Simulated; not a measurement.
# Decaying states in the gap of KHO, part 2 of 2

Wanted: the complex bands of KHO across its gap.

PBE DFT, plane waves, PAW files (the session's first sound run).

So far, gap on the k-mesh (eV): step 2 (the bulk crystal and its band edges) 4.00; step 3 (complex bands, plane (100), k-mesh 6×5×6) 4.00.

**5. A repeat with changed settings**

This step: PBE DFT, plane waves, PAW files; complex bands by layer matching along the plane's normal; changed: hamiltonian.xc = "rpbe", scf.occupations.method = "gaussian", scf.occupations.width = 0.05, scf.mixing.algorithm = "msr1", scf.mixing.beta = 0.2.

This run repeats an earlier one, its twin (the complex run, plane (100)), with five settings changed (scf.occupations.method, hamiltonian.xc, scf.occupations.width, scf.mixing.algorithm, scf.mixing.beta; files written aside). It is meant to test how the run responds to these settings. Where the input is shown as a difference, that is against the step before, not the twin.

The input, input.yaml:

```yaml
crystal:
  lattice:
    - [3.9774636, 0.0, 0.0]
    - [0.0, 5.5072501922, 0.0]
    - [0.0, 1.3353919723, 3.6740369937]
  atoms:
    - { symbol: K, position: [0.75829552, 0.72196224, 0.14280099] }
    - { symbol: K, position: [0.25829552, 0.27803776, 0.85719901] }
    - { symbol: H, position: [0.90161473, 0.06375973, 0.46660881] }
    - { symbol: H, position: [0.40161473, 0.93624027, 0.53339119] }
    - { symbol: O, position: [0.73951175, 0.20565889, 0.38612037] }
    - { symbol: O, position: [0.23951175, 0.79434111, 0.61387963] }
kpoints:
  mp_grid: { grid: [6, 5, 6] }
scf:
  occupations: { method: gaussian, width: 0.05 }
  mixing: { algorithm: msr1, beta: 0.2 }
hamiltonian:
  xc: rpbe
output:
  eigenvalues: true
  transmission:
    leads: [[0, 0]]
    kpoints: [[0.0, 0.0], [0.0, -0.5], [0.5, 0.0]]
    e_range: [-1.0, 5.0]
    de: 0.1
```

Started as:

```bash
> dft run input.yaml --threads 2 --pin off --max-ram 4096MiB --backend cpu --events-out ev --progress --plain --runs-dir out
```

Numbers of over 12 decimals in the logs are rounded to 6 here.

What it wrote:

```text
[...]
Crystal: 6 atoms, lattice volume = 80.479 Å³
Basis set: ecut = 420 eV, 1605 PW (Γ)
Bands: 22, of which v1, the nominal top of the filled ones, is band 16 counted from 1 (15 counted from 0)
Symmetry: 2 space group operations
[...]
k-points: 64 of 180 (time reversal used)
[...]
SCF iter   1: F=—  HF=-4257.225856 eV  |F-HF|=—  |Δ(HF+E_count)|=         —  Δρ=4.75e-3  dr2=1.68e-2  ethr=1.77e-3  ⟨swp⟩=7.0  Hψ=8091  notcnv=0  defer=2
[...]
SCF iter   6: F=-4257.220065 eV  HF=-4257.220065 eV  |F-HF|=6.21e-8  |Δ(HF+E_count)|=   8.26e-7  Δρ=9.07e-6  dr2=3.00e-8  ethr=3.13e-10  ⟨swp⟩=7.5  Hψ=5574  notcnv=0
SCF 1 converged in 6 iterations: F = -4257.220065 eV  dr2 = 3.00e-8
[...]
transmission: 5 of 15 steps passed
transmission: 10 of 15 steps passed
transmission: 15 of 15 steps passed
SCF converged after 6 iterations
Free energy (F): -4257.220065 eV
[...]
Internal energy: -4257.220065 eV  (E = F + TS)
E sigma→0 (E₀):  -4257.220065 eV
Fermi energy:    5.885331 eV
[...]
--- Band table (eV; the first three rows and the last of 64) ---
  k-point 0: bands = [... 12 lower, 3.2507, 3.3098, 3.4734, 3.7279, 8.0223, 10.0371, 11.3817, 11.5158, ... 2 higher]
  k-point 1: bands = [... 12 lower, 3.0106, 3.2781, 3.4232, 3.5523, 8.6247, 10.4489, 11.6252, 11.6705, ... 2 higher]
  k-point 2: bands = [... 12 lower, 2.6342, 3.1658, 3.2781, 3.3178, 9.9491, 11.1299, 11.8086, 12.0469, ... 2 higher]
  k-point 63: bands = [... 12 lower, 3.1488, 3.1488, 3.2991, 3.2991, 10.7739, 10.7739, 11.8255, 11.8255, ... 2 higher]
--- Transmission ---
  basis      : 195 plane waves across, 5 finite elements along
  points     : 3, as listed
[...]
crystal 0  : K2O2H2, at the sites [0, 0], period 3.6740 Å: whole cells are its period
[...]
channels       : 0.000000e0 a spin
[...]
slowest decay  : 0.4174 /Å at (0.0000, 0.0000)
```

The job ended after 42 s (2 threads of Intel Xeon 6975P-C (Granite Rapids), shared host; peak memory 0.61 GiB).

This step gave:

| Property | Result |
| --- | --- |
| free energy | -4257.2201 eV |
| Fermi energy | 5.885 eV |
| gap on the k-mesh | 4.274 eV |
| level to which the leads are filled | 0 eV from the Fermi level |
| decay constant at the filling level, zone centre | 0.4174 Å⁻¹ |
| decay constant at the filling level, slowest listed point | 0.4174 Å⁻¹ |

K parallel (0, 0); values up to 1.5 1/Å, a degenerate pair printed once or twice; energies at which all values exceed this have no row. The Im kz of the slowest decaying states by energy, zero at the Fermi level:

```
energy (eV)  decay 1 (Å⁻¹)  decay 2 (Å⁻¹)  decay 3 (Å⁻¹)  decay 4 (Å⁻¹)
      -1.00          0.431          0.520          0.812          0.943
      -0.80          0.434          0.541          0.827          0.937
      -0.50          0.432          0.566          0.838          0.929
      -0.30          0.428          0.577          0.839          0.924
       0.00          0.417          0.589          0.836          0.918
       0.20          0.407          0.593          0.831          0.913
       0.40          0.394          0.595          0.825          0.909
       0.70          0.370          0.593          0.814          0.901
       0.90          0.350          0.589          0.806          0.862
       1.20          0.313          0.580          0.796          0.824
       1.40          0.283          0.571          0.795          0.877
       1.60          0.246          0.560          0.780          0.861
       1.90          0.167          0.540          0.758          0.836
       2.10         0.0668          0.523          0.743          0.819
       2.40          0.494          0.719          0.791          0.882
       2.60          0.472          0.703          0.772          0.865
       2.80          0.447          0.686          0.751          0.847
       3.10          0.402          0.659          0.718          0.819
       3.30          0.367          0.640          0.695          0.798
       3.60          0.302          0.609          0.657          0.765
       3.80          0.244          0.586          0.630          0.742
       4.00          0.163          0.548          0.576          0.600
       4.30          0.496          0.548          0.551          0.675
       4.50          0.457          0.513          0.525          0.644
       4.80          0.390          0.448          0.486          0.590
       5.00          0.335          0.394          0.455          0.549
```

K parallel (0, 0). Re kz of states that move upwards against energy, zero at the Fermi level:

```
energy (eV)  channel 1 (Å⁻¹)  channel 2 (Å⁻¹)
      -1.00                -                -
      -0.80                -                -
      -0.60                -                -
      -0.40                -                -
      -0.20                -                -
       0.00                -                -
       0.20                -                -
       0.40                -                -
       0.70                -                -
       0.90                -                -
       1.10                -                -
       1.30                -                -
       1.50                -                -
       1.70                -                -
       1.90                -                -
       2.10                -                -
       2.30            0.143                -
       2.50            0.217                -
       2.70            0.275                -
       2.90            0.325                -
       3.10            0.371                -
       3.30            0.414                -
       3.60            0.476                -
       3.80            0.517                -
       4.00            0.557                -
       4.20           0.0938            0.598
       4.40            0.217            0.641
       4.60            0.299            0.685
       4.80            0.371            0.735
       5.00            0.445            0.794
```

K parallel (0, -0.5); values up to 1.5 1/Å, a degenerate pair printed once or twice; energies at which all values exceed this have no row. The Im kz of the slowest decaying states by energy, zero at the Fermi level:

```
energy (eV)  decay 1 (Å⁻¹)  decay 2 (Å⁻¹)  decay 3 (Å⁻¹)  decay 4 (Å⁻¹)
     -1.000          0.504          0.545          0.906          0.926
     -0.500          0.553          0.582          0.892          0.939
      0.000          0.594          0.837          0.966          0.971
      0.500          0.607          0.781          0.951          0.979
      1.000          0.611          0.720          0.930          0.940
      1.500          0.603          0.657          0.884          0.907
      2.000          0.573          0.604          0.826          0.883
      2.500          0.523          0.545          0.769          0.856
      3.000          0.450          0.465          0.714          0.829
      3.500          0.340          0.347          0.658          0.799
      4.000         0.0898         0.0955          0.598          0.769
      4.500          0.525          0.694          0.781          0.793
      5.000          0.429          0.581          0.737          0.781
```

K parallel (0.5, 0); values up to 1.5 1/Å, a degenerate pair printed once or twice; energies at which all values exceed this have no row. Table of Im kz of the slowest decaying states by energy, zero at the Fermi level:

```
energy (eV)  decay 1 (Å⁻¹)  decay 2 (Å⁻¹)  decay 3 (Å⁻¹)  decay 4 (Å⁻¹)
      -1.00          0.886          0.922          0.922           1.12
      -0.80          0.903          0.919           1.14           1.35
      -0.50          0.912          0.917           1.15           1.40
      -0.30          0.905          0.920           1.16           1.16
       0.00          0.893          0.918           1.18           1.34
       0.20          0.883          0.912           1.19           1.31
       0.40          0.873          0.905           1.20           1.28
       0.70          0.855          0.890           1.20           1.25
       0.90          0.841          0.878           1.21           1.23
       1.20          0.819          0.857           1.20           1.21
       1.40          0.803          0.842           1.18           1.21
       1.60          0.786          0.825           1.16           1.21
       1.90          0.759          0.798           1.14           1.20
       2.10          0.739          0.778           1.12           1.20
       2.40          0.707          0.745          0.745           1.10
       2.60          0.684          0.721           1.08           1.18
       2.80          0.659          0.695           1.07           1.17
       3.10          0.619          0.652           1.04           1.13
       3.30          0.590          0.619           1.03           1.11
       3.60          0.542          0.561           1.00           1.07
       3.80          0.506          0.514          0.514          0.982
       4.00          0.458          0.465          0.964           1.02
       4.30          0.337          0.393          0.934          0.975
       4.50          0.188          0.333          0.913          0.945
       4.80          0.195          0.876          0.896           1.16
       5.00        0.00919         0.0092          0.840          0.840
```

The least decay constant is 0.417 Å⁻¹ against 0.398 Å⁻¹ in the twin: a change of +5 %.

**6. Results**

| Item | Value |
| --- | --- |
| band gap | 4.00 eV |
| least decay constant at mid-gap, normal to (100) | 0.398 Å⁻¹ |
| least decay constant on a mesh, normal to (100) | 0.398 Å⁻¹ |

**Reading.** With PBE, the slowest decay at the wavevectors tried is κ = 0.398 Å⁻¹, normal to (100). Through such a film the transmission near mid-gap falls as exp(−2κd), a factor of ten every 2.9 Å. A free electron under a barrier of half the gap would need a mass of 0.30 mₑ to decay at this rate. A semilocal functional narrows gaps, so real decay constants are likely larger.

[Logs are printed without paths, hosts, clocks, repeated set-up lines and the standing remarks that a program may print on its own settings, such as how far it seeks lower states.]

[Hosts, paths, dates, database ids (printed as entryN), source tags and the programs' standing remarks are cut or masked in the printed files.]
